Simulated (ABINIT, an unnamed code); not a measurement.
In doubt: a PseudoDojo file used here is known to give poor structures and forces, which bears on pressures, cells, forces and phonons.

Two runs on Cu2O (Cuprite).

The database entry behind the starting cell differs from later determinations by our own check (0.1 to 0.3 % short, probably kX units), so it need not match the best structure at ambient conditions.

```
Cu O
1.0
     4.26000    0.00000    0.00000
     0.00000    4.26000    0.00000
     0.00000    0.00000    4.26000
Cu O
4 2
Cartesian
  1.0650 1.0650 1.0650
  1.0650 3.1950 3.1950
  3.1950 3.1950 1.0650
  3.1950 1.0650 3.1950
  0.0000 0.0000 0.0000
  2.1300 2.1300 2.1300
```

The cell and positions come from the Crystallography Open Database and are kept as given unless a step says otherwise.

The first (ABINIT, G0W0 on LDA, norm-conserving files, 4×4×4 mesh, 188 bands, screening to 141.5 eV, Godby-Needs plasmon pole) moved the gap on the mesh from 0.51 eV to 1.38 eV.

What gap does the second give (unnamed code, G0W0 on LDA, norm-conserving files, 4×4×4 mesh, 188 bands, screening to 141.5 eV, contour deformation)?

1.34 eV, that is −0.04 eV from the first. These two treatments agree here; that need not hold for other pole counts or grids.

In the G0W0 run levels were corrected at 1 k point alone, so a gap called «on the mesh» is the least over those, and an edge elsewhere would be missed.

The 4×4×4 mesh is coarse for this cell (its supercell is 17 Å along the shortest edge). The RPA ε∞ on it, from the LDA start, is 11.47; such meshes misread the long-range screening, most where the gap is narrow.

Wall times in the study that this comes from, which may hold more runs than are used here (LDA, Cu2O, 6 atoms), on shared hosts:

| program | run | k-mesh | cutoff | bands | empty bands | screening cutoff | frequencies | hardware | wall time |
| --- | --- | --- | --- | --- | --- | --- | --- | --- | --- |
| unnamed code | G0W0 | 4×4×4 | 1034 eV | – | 144 | 141.5 eV | contour deformation | 16 threads of Arm Neoverse N1 | 31 s |

Each time is that of one step. Some steps read the files of earlier runs, which need not all be listed here.

[Paths, hosts, dates, memory and timing lines, banners, echoed tables and standing remarks are left out of the program output.]

[Logs are printed without paths, hosts, clocks, repeated set-up lines and the standing remarks that a program may print on its own settings, such as how far it seeks lower states.]

[Runs of the session that timed out or met a known fault of the program may be left out.]

[Hosts, paths, dates, database ids (printed as entryN), source tags and the programs' standing remarks are cut or masked in the printed files.]

[G0W0 gaps are taken among the corrected bands and points alone; a level outside them can change the order at an edge.]

[Where the unnamed code stands beside ABINIT at settings called matched, ABINIT's density can come from a denser mesh and the files from another edition; pairs whose starting gaps differed by over 0.03 eV were left out, so agreement reads better than it is.]
